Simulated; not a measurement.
# Bands by layer and vacuum level of the (111) face of fcc Cu (9-atom slab), part 2 of 2

Aim: the bands that angle-resolved photoemission would see on the (111) face of fcc Cu (9-atom slab), and the vacuum level.

What experiments report for this system:
- Work function, clean Cu(111) surface: 4.7 eV (secondary electron cutoff in photoemission; sputtered and annealed single crystal; 300 K). “Interplay of Adsorption Geometry and Work Function Evolution at the TCNE/Cu(111) Interface”, 2023, pmc:10749461.
- Band energy, Shockley surface state onset (band bottom), energy below the Fermi level: 0.43 eV (scanning tunnelling spectroscopy; clean Cu(111) surface; Onset read from a kink in the tunnelling spectrum of clean Cu(111)). “Surface science at the PEARL beamline of the Swiss Light Source”, 2017, pmc:5182030.
- Band energy, Shockley surface state of clean Cu(111) against Fermi level: -0.4 eV (scanning tunnelling spectroscopy; bare areas of sputtered and annealed single crystal in UHV; surface state onset from STS on bare Cu areas of a surface partly covered with 2H-TPP; given to one digit). “Surface state engineering of molecule-molecule interactions”, 2011, arxiv:1107.0306.

DFT, PBEsol, plane-wave PAW, default files, scalar-relativistic.

So far, work function, upper face (eV): step 3 (relaxation) 4.92.

**4. Layer-resolved bands, DOS and potential (continued)**

A(k,E), total over k along the path and E. Zero: Fermi level.

Values in eV⁻¹, 12 rows by 16 columns, each cell a mean:
```
 0.7  1.8  1.0  0.9  1.3  0.5  0.1  0.2  1.3  0.9  0.9  1.1  4.1  4.2  2.8  0.2
 0.2  2.2  1.3  1.1  1.1  1.6  0.3  1.0  1.3  1.1  1.1  1.4  2.8  2.8  0.8  0.2
 0.3  1.7  2.4  1.5  1.5  1.6  2.4  2.0  1.4  1.4  1.5  2.1  2.4  1.7  0.4  0.3
 1.7  2.7  5.3  3.5  3.0  3.0  2.6  2.9  3.1  3.0  3.5  6.5  6.4  3.9  2.3  1.7
14.5 13.2 13.2 15.7 13.6 14.9 17.7 16.2 13.6 14.7 18.8 17.8 16.2 16.3 15.0 14.6
10.4 11.2 11.6 14.5 21.0 22.8 21.4 22.3 22.9 19.9 14.7 11.5 10.3 10.9 11.5 10.5
12.1 13.2 14.2 14.1 13.3 12.2 12.1 12.0 12.4 11.4  9.4  7.8  7.3  8.3 11.1 12.0
15.8 12.5  8.8  6.9  3.1  1.0  0.8  0.9  1.7  5.4  7.6  8.3  8.4  9.6 12.6 15.8
 0.9  2.8  3.9  2.3  2.9  3.1  2.4  2.7  3.3  2.5  3.2  6.1  7.6  6.4  3.0  0.9
 0.3  0.3  2.2  2.0  1.5  1.8  1.9  1.9  1.6  1.7  2.8  1.9  0.7  0.5  0.3  0.3
 0.1  0.2  0.5  2.3  1.4  1.3  1.3  1.2  1.3  1.8  1.9  0.2  0.2  0.2  0.2  0.1
 0.1  0.1  0.1  1.3  1.7  1.2  1.2  1.2  1.4  2.1  0.4  0.1  0.1  0.1  0.1  0.1
```
Columns: k along the path (Å⁻¹) from 0 to 3.88; rows upwards: E (eV) from -7.7 to 1.61.

A(k,E), top over k along the path and E. Zero: Fermi level.

Values in eV⁻¹, 12 rows by 16 columns, each cell a mean:
```
0.11 0.44 0.26 0.22 0.42 0.13 0.03 0.04 0.41 0.25 0.21 0.28 0.98 0.91 0.51 0.04
0.05 0.46 0.33 0.25 0.28 0.53 0.09 0.32 0.42 0.25 0.25 0.33 0.61 0.57 0.13 0.04
0.08 0.34 0.60 0.36 0.33 0.45 0.89 0.68 0.32 0.32 0.34 0.49 0.54 0.32 0.10 0.08
0.42 0.63 1.21 0.89 0.70 0.68 0.68 0.68 0.72 0.75 0.91 1.75 1.76 1.03 0.56 0.41
3.39 3.13 3.13 3.73 3.51 3.82 4.18 4.03 3.51 3.65 4.37 3.98 3.51 3.82 3.52 3.41
2.94 2.97 2.89 3.27 4.73 5.13 5.05 5.10 5.16 4.57 3.44 2.56 2.29 2.44 2.86 2.94
2.48 2.68 3.02 3.13 2.54 2.15 2.01 2.06 2.26 2.24 1.92 1.56 1.46 1.63 2.28 2.46
2.93 2.45 1.67 1.28 0.64 0.20 0.17 0.18 0.34 1.07 1.57 1.88 2.02 2.20 2.61 2.94
0.18 0.49 0.80 0.49 0.67 0.73 0.53 0.62 0.80 0.54 0.68 1.20 1.38 1.15 0.51 0.18
0.06 0.07 0.41 0.44 0.32 0.42 0.49 0.47 0.34 0.36 0.58 0.34 0.12 0.09 0.07 0.06
0.03 0.03 0.08 0.47 0.32 0.26 0.28 0.26 0.28 0.42 0.34 0.05 0.04 0.04 0.03 0.03
0.02 0.02 0.03 0.23 0.42 0.28 0.25 0.26 0.34 0.41 0.07 0.02 0.02 0.02 0.02 0.02
```
Columns: k along the path (Å⁻¹) from 0 to 3.88; rows upwards: E (eV) from -7.7 to 1.61.

A(k,E), middle over k along the path and E. Zero: Fermi level.

Ten even steps from '0' (0.0 eV⁻¹) to '9' (9.9 eV⁻¹), each cell a mean:
```
000000000000000000000001111100
000000000000000000000001111000
000000000000000000000000000000
000000000000000000000000000000
000100000000000000000010000000
000010000000000000000100000000
000011000000001000001111000000
333334322222322222235677654443
333334554456665444576433344443
444555566555455566543322233344
111122357999999986655444444311
554554445667776654443333333345
445455543210001233321111113454
875433210000000001233222223568
113211111000000011111233444311
000110000100000110011232221000
000010000000000000001110000000
000000000000000000001000000000
000000000000000000000000000000
000000000000000000000000000000
000000000000000000000000000000
000000000000000000000000000000
```
Columns: k along the path (Å⁻¹) from 0 to 3.88; rows upwards: E (eV) from -7.7 to 1.61.

Peaks of A(k,E) at the labelled points: for each region the eleven nearest the zero at most, each over 6 % of that point's highest, and the highest may be left out; weight and spread sum the levels within three half widths or 0.3 eV, so near peaks share levels. Peaks of the spectral function, the first 40 of 78 rows:

```csv
point,weight on,E (eV),A (1/eV),weight near the peak,rms spread of levels (eV)
K,total,-4.06,33.03,17,0.121
K,total,-3.26,17.62,7,0.072
K,total,-2.76,14.41,4,0.024
K,total,-2.28,21.28,8,0.089
K,total,-1.68,23.74,9,0.057
K,top,-4,5.879,3.432,0.144
K,top,-3.78,4.338,2.447,0.113
K,top,-3.32,2.696,1.066,0.08
K,top,-3.22,2.78,1.066,0.08
K,top,-2.76,6.334,1.978,0.024
K,top,-2.26,2.851,1.461,0.097
K,top,-2.08,3.854,1.461,0.097
K,top,-1.68,5.77,2.063,0.051
K,middle,-4,11.74,5.804,0.098
K,middle,-3.32,8.035,3.085,0.063
K,middle,-2.3,9.424,3.049,0.041
K,middle,-1.76,7.454,2.945,0.063
Γ,total,-7.16,3.317,1,0
Γ,total,-6.32,3.459,1,0
Γ,total,-5.66,3.813,1,0
Γ,total,-5.28,5.16,2,0.059
Γ,total,-3.06,43.85,20,0.099
Γ,total,-2.2,27.93,10,0.073
Γ,total,-1.86,17.45,13,0.206
Γ,total,-1.6,17.51,9,0.121
Γ,total,-0.58,4.359,2,0.099
Γ,total,-0.4,4.254,2,0.099
Γ,top,-7.16,0.665,0.199,0
Γ,top,-6.32,0.742,0.213,0
Γ,top,-5.66,1.04,0.28,0
Γ,top,-5.3,1.318,0.462,0.056
Γ,top,-3.02,7.891,5.157,0.158
Γ,top,-2.74,7.547,3.737,0.13
Γ,top,-2.16,5.367,2.253,0.116
Γ,top,-1.84,3.655,2.829,0.172
Γ,top,-1.6,5.327,2.324,0.115
Γ,top,-0.58,1.72,0.798,0.099
Γ,top,-0.4,1.573,0.798,0.099
Γ,middle,-6.32,1.188,0.346,0
Γ,middle,-5.66,1.391,0.384,0
```

The DOS has structure finer than the step of the table below, so its rows give means over 0.5 eV, whole bins alone (the curve runs from -11.3 to 5.08 eV). Peaks (eV: height): total -2.92: 34.6, -1.62: 40.4; Cu 3d -2.92: 33.4, -1.62: 39.7; Cu 4s -6.83: 1.57, -6.12: 1.75, -4.92: 2.13, 0.88: 1.57; Cu 4p* 1.88: 1.64, 2.77: 1.82, 3.77: 1.37, 4.17: 1.47.

* holds the states left over by the projection beside any projected weight of its own. The DOS by E, zero at the Fermi level; means over each step; values in states/eV/cell:

```csv
E (eV),total,Cu 3d,Cu 4s,Cu 4p*
-10.5,0,0,0,0
-10.0,3.4e-4,0,3.4e-4,0
-9.5,0.131,9.1e-5,0.130,5.5e-4
-9.0,0.447,0.00146,0.443,0.00256
-8.5,0.656,0.00697,0.644,0.00515
-8.0,0.840,0.0205,0.812,0.00833
-7.5,1.09,0.0513,1.02,0.0125
-7.0,1.34,0.118,1.20,0.0185
-6.5,1.46,0.216,1.22,0.0230
-6.0,2.10,0.513,1.55,0.0377
-5.5,3.40,1.51,1.83,0.0619
-5.0,7.56,5.45,2.01,0.0989
-4.5,13.4,11.9,1.37,0.152
-4.0,17.6,16.9,0.437,0.240
-3.5,21.8,20.9,0.504,0.361
-3.0,31.7,30.5,0.774,0.439
-2.5,28.8,27.8,0.622,0.320
-2.0,32.0,31.3,0.524,0.185
-1.5,25.6,24.8,0.724,0.115
-1.0,3.58,2.35,1.02,0.205
-0.5,2.96,1.35,1.19,0.421
0.0,2.97,0.996,1.34,0.634
0.5,2.53,0.637,1.12,0.771
1.0,2.80,0.545,1.27,0.989
1.5,2.28,0.312,0.861,1.11
2.0,2.78,0.314,0.993,1.47
2.5,1.75,0.155,0.549,1.04
3.0,2.20,0.153,0.565,1.48
3.5,1.51,0.0856,0.361,1.06
4.0,2.07,0.134,0.730,1.21
4.5,2.33,0.141,1.00,1.19
```

This run's widths, added to any smearing of the DOS itself: Gaussian 0.1 eV, Lorentzian 0.05 eV. The intensity by binding energy, zero at the Fermi level; values in % of the maximum within 13 eV:

```csv
binding energy (eV),21.2 eV,60 eV,1486.7 eV,5414.7 eV,8047.8 eV
-1,0.167,0.162,0.176,0.268,0.370
0,2.18,1.91,2.96,13.1,24.3
1,7.05,6.55,8.17,20.4,34.0
2,81.8,83.1,81.4,82.0,82.6
3,81.8,76.5,84.2,89.3,94.1
4,41.4,35.2,43.9,46.8,49.1
5,14.1,10.7,17.4,43.3,72.1
6,1.83,1.41,3.57,23.4,45.8
7,0.695,0.502,2.05,18.1,36.2
8,0.322,0.213,1.26,12.6,25.3
9,0.145,0.0900,0.613,6.26,12.6
10,0.0403,0.0363,0.0506,0.162,0.287
11,0.0298,0.0273,0.0342,0.0776,0.126
```

Maxima picked by a test of local sharpness, so broad peaks and shoulders can be missing; peaks within 0.45 eV of a curve's cut are left out. Valence peaks, by row:

```csv
photon energy (eV),binding energy (eV),height (% of the maximum within 13 eV),main shell,its share (%)
21.2,4.15,42.49,Cu 3d,99.36
21.2,2.8,86.95,Cu 3d,99.59
21.2,1.65,100,Cu 3d,99.8
60,2.75,92.17,Cu 3d,99.87
60,1.65,100,Cu 3d,99.9
1487,4.2,45.87,Cu 3d,97.54
1487,2.9,87.15,Cu 3d,98.72
1487,1.7,100,Cu 3d,99.18
5415,8,12.82,Cu 4s,98.91
5415,7.5,16.49,Cu 4s,98.49
5415,6.85,22.2,Cu 4s,97.44
5415,6.15,25.65,Cu 4s,94.71
5415,4.85,46.23,Cu 4s,61.94
5415,4.25,54.51,Cu 3d,75.51
5415,2.95,91.22,Cu 3d,86.89
5415,1.7,100,Cu 3d,91.42
5415,0.8,23.1,Cu 4s,75.3
5415,0.15,21.78,Cu 4s,84
8048,8,25.82,Cu 4s,99.49
8048,7.5,33.13,Cu 4s,99.3
8048,6.85,44.34,Cu 4s,98.82
8048,6.15,50.43,Cu 4s,97.53
8048,4.9,74.65,Cu 4s,79.74
8048,4.4,66.37,Cu 4s,52.92
8048,2.95,95.63,Cu 3d,75.01
8048,2.2,81.18,Cu 3d,79.69
8048,1.65,100,Cu 3d,82.53
8048,0.75,40.78,Cu 4s,87.66
8048,0.15,40.35,Cu 4s,91.6
```

The planar mean, electrostatic potential oscillates, so the rows of the table below give means over windows of 2.08 Å about each position, cut where the curve ends. Its maxima inside the range that stand out by 2 % of the span (Å: eV): 7.7: -0.350, 9.8: -0.482, 11.7: -0.260, 13.8: 0.212, 15.9: 0.212, 18.0: -0.260, 19.9: -0.482, 22.0: -0.350. Its minima: 6.7: -17.3, 8.8: -17.4, 10.7: -17.4, 12.8: -17.4, 14.8: -17.4, 16.9: -17.4, 19.0: -17.4, 20.9: -17.4, 23.0: -17.3.

From the Fermi level. Table of planar mean, electrostatic potential by z; means over each step:

z (Å), planar mean, electrostatic potential (eV) and a bar from the least value:
```
     1.04        4.9 ##############################
     3.12        4.9 ##############################
     5.20        2.2 ########################
     7.28       -9.2 
     9.36       -9.2 
    11.44       -9.2 
    13.52       -8.7 #
    15.60       -8.7 #
    17.68       -9.2 
    19.76       -9.3 
    21.84       -9.4 
    23.92       -3.4 #############
    26.00        4.8 ##############################
    28.08        4.9 ##############################
```

Shapes are the site's partial DOS without matrix elements, which overweights lines from ligand s bands. The intensity, Cu L-alpha by emission energy less the core level's binding energy, zero at the Fermi level; read off at these points:

emission energy less the core level's binding energy (eV), intensity, Cu L-alpha (% of the unpolarised maximum) and a bar:
```
  -11.250        0.5 
  -11.000        0.5 
  -10.750        0.5 
  -10.500        0.6 
  -10.250        0.6 
  -10.000        0.6 
   -9.750        0.7 
   -9.500        0.8 
   -9.250        0.8 
   -9.000        0.9 
   -8.750        1.0 
   -8.500        1.1 
   -8.250        1.3 
   -8.000        1.4 
   -7.750        1.7 
   -7.500        1.9 
   -7.250        2.3 #
   -7.000        2.7 #
   -6.750        3.2 #
   -6.500        4.0 #
   -6.250        5.0 #
   -6.000        6.5 ##
   -5.750        8.7 ##
   -5.500       12.3 ####
   -5.250       17.7 #####
   -5.000       25.1 #######
   -4.750       33.8 ##########
   -4.500       44.2 #############
   -4.250       54.3 ################
   -4.000       61.3 ##################
   -3.750       68.1 ####################
   -3.500       77.1 #######################
   -3.250       87.9 ##########################
   -3.000       97.2 #############################
   -2.825       99.9 ##############################
   -2.750       99.8 ##############################
   -2.500       98.2 #############################
   -2.250       98.6 ##############################
   -2.000       99.7 ##############################
   -1.750       95.8 #############################
   -1.500       75.3 #######################
   -1.250       46.1 ##############
   -1.000       27.4 ########
   -0.750       18.3 #####
   -0.500       13.3 ####
   -0.250       10.0 ###
    0.000        7.3 ##
    0.250        5.2 #
    0.500        4.0 #
    0.750        3.2 #
    1.000        2.7 #
    1.250        2.3 #
```

Window up to 5.1 eV. Shell moments, by row:

```csv
element,shell,occupied states an atom,centre of occupied part (eV),rms width of occupied part (eV),centre up to the window's top (eV),rms width up to the window's top (eV)
Cu,4s,1.04,-4.696,2.517,-2.393,4.019
Cu,4p*,0.1672,-2.515,1.723,1.786,2.618
Cu,3d,9.792,-2.837,1.059,-2.762,1.21
```

The spectra weight each projected shell by its atomic cross section (Dirac–Hartree–Slater) and angular factor, for linear light with the analyser at 30° from the polarisation. Broadening, on top of any smearing of the DOS itself: a Gaussian of 0.1 eV and a Lorentzian of 0.05 eV plus 0 times the binding energy (full widths), Fermi edge at 77 K. Each atom is damped by exp[−depth/(λ cos θ)], θ = 60° from the normal, λ from the universal curve. Curves are cut 10 eV under the photon energy, above any shell that the free atom's threshold puts out of reach, or at the lower edge of the window: 11.2 eV at 21.2 eV, 11.3 eV at 60 eV, 11.3 eV at 1486.7 eV, 11.3 eV at 5414.7 eV and 11.3 eV at 8047.8 eV. A star in tables and legends marks shells that hold the states left over by the projection (1.5 % of the filled ones), a stand-in for orbitals that the files don't project on. Dipole terms alone, which is rough above 3 keV; no background, satellites or final-state effects.

Share of each shell in the spectrum's area (%), by photon energy:

```csv
shell,21.2 eV,60 eV,1486.7 eV,5414.7 eV,8047.8 eV
Cu 4s,0.9,0.5,5.0,38.3,58.1
Cu 3d,98.8,99.4,94.8,61.3,41.5
```

Regions along c: top from 20.0 to 27.0 Å, middle from 11.8 to 17.9 Å.

States with weight above 0.08 nearest the zero at K of the zone, within the window kept, -8.0 to 1.7 eV (levels that the program groups as degenerate share a row):

```csv
E (eV),"weight, total","weight, top","weight, middle"
-2.29,1.00,0.01,0.53
-2.28,2.00,0.39,0.52
-2.25,1.00,0.01,0.49
-2.09,2.00,0.92,0.08
-1.78,2.00,0.32,0.98
-1.76,1.00,0.15,0.65
-1.70,2.00,0.47,0.24
-1.67,1.00,0.41,0.02
-1.64,2.00,0.44,0.73
-1.63,1.00,0.27,0.32
```

States with weight above 0.08 nearest the zero at Γ of the zone, within the window kept, -8.0 to 1.7 eV (levels that the program groups as degenerate share a row):

```csv
E (eV),"weight, total","weight, top","weight, middle"
-2.20,2.00,0.51,0.21
-2.14,2.00,0.75,0.47
-2.03,2.00,0.51,0.53
-1.87,2.00,0.35,0.66
-1.83,1.00,0.19,0.41
-1.72,2.00,0.39,1.12
-1.59,2.00,0.81,0.09
-1.57,2.00,0.59,0.45
-0.59,1.00,0.42,0.06
-0.39,1.00,0.38,0.12
```

The largest force component on a free atom is 0.027 eV/Å, so the atoms are at rest for these settings too. The work function differs by 0.04 eV from that of the relaxation's coarser mesh, a measure of the mesh error. At the Fermi level the DOS is 3.31 states/eV a cell.

**5. Outcome**

| Quantity | Value |
| --- | --- |
| work function | 4.88 eV |
| Cu 3d centre of the filled part above −10 eV, from the plotted curve, layer 1 | -2.58 eV |
| Cu 3d centre of the filled part above −10 eV, from the plotted curve, middle | -2.85 eV |
| Cu 3d centre of the filled part above −10 eV, from the plotted curve, layer 3 | -2.93 eV |

What this shows: The Fermi level of the (111) face of fcc Cu (9-atom slab) lies 4.88 eV below the vacuum. Only the strongest levels a point were stored, too few to count surface states. At 21.2 eV the valence spectrum has its highest listed peaks within 10.8 eV at 1.6 eV (Cu 3d), 2.8 eV (Cu 3d) and 4.2 eV (Cu 3d). At 1486.7 eV the valence spectrum has its highest listed peaks within 10.9 eV at 1.7 eV (Cu 3d), 2.9 eV (Cu 3d) and 4.2 eV (Cu 3d). The shell named is the one with most of the intensity, cross sections included, not always the one with most states there. In the main run, from 1486.7 eV towards hard X-rays the Cu 4s share grows by 53 points, as its cross section falls more slowly with photon energy than those of the shells it gains on. Against experiment, the work function is 4.88 eV here and 4.70 eV measured (“Interplay of Adsorption Geometry and Work Function Evolution at the TCNE/Cu(111) Interface”, 2023, pmc:10749461), 0.18 eV higher in the calculation. Papers on this face give 4.7 to 4.95 eV, so a single measurement carries that much doubt. Small or evenly spaced maxima in the DOS and spectra can be ripples of the k-mesh or the slab's few quantum-well levels.

Wall times of the underlying runs (PBEsol, Cu, cutoff 420 eV), all on 4 threads of Arm Neoverse N1, shared host:

| run | atoms | k-mesh | wall time |
| --- | --- | --- | --- |
| SCF | 1 | 12×12×12 | 0.61 s |
| relaxation of atoms | 9 | 12×12×1 | 36 s |
| SCF, states at listed k-points, fields at the nuclei and DOS | 9 | 18×18×1 | 45 s |

[Logs are printed without paths, hosts, clocks, repeated set-up lines and the standing remarks that a program may print on its own settings, such as how far it seeks lower states.]

[Hosts, paths, dates, database ids (printed as entryN), source tags and the programs' standing remarks are cut or masked in the printed files.]

[Maps of the electrostatic potential energy from the program leave out the sawtooth potential of an applied field or a dipole correction, so their vacuum need not be flat; work functions include it.]
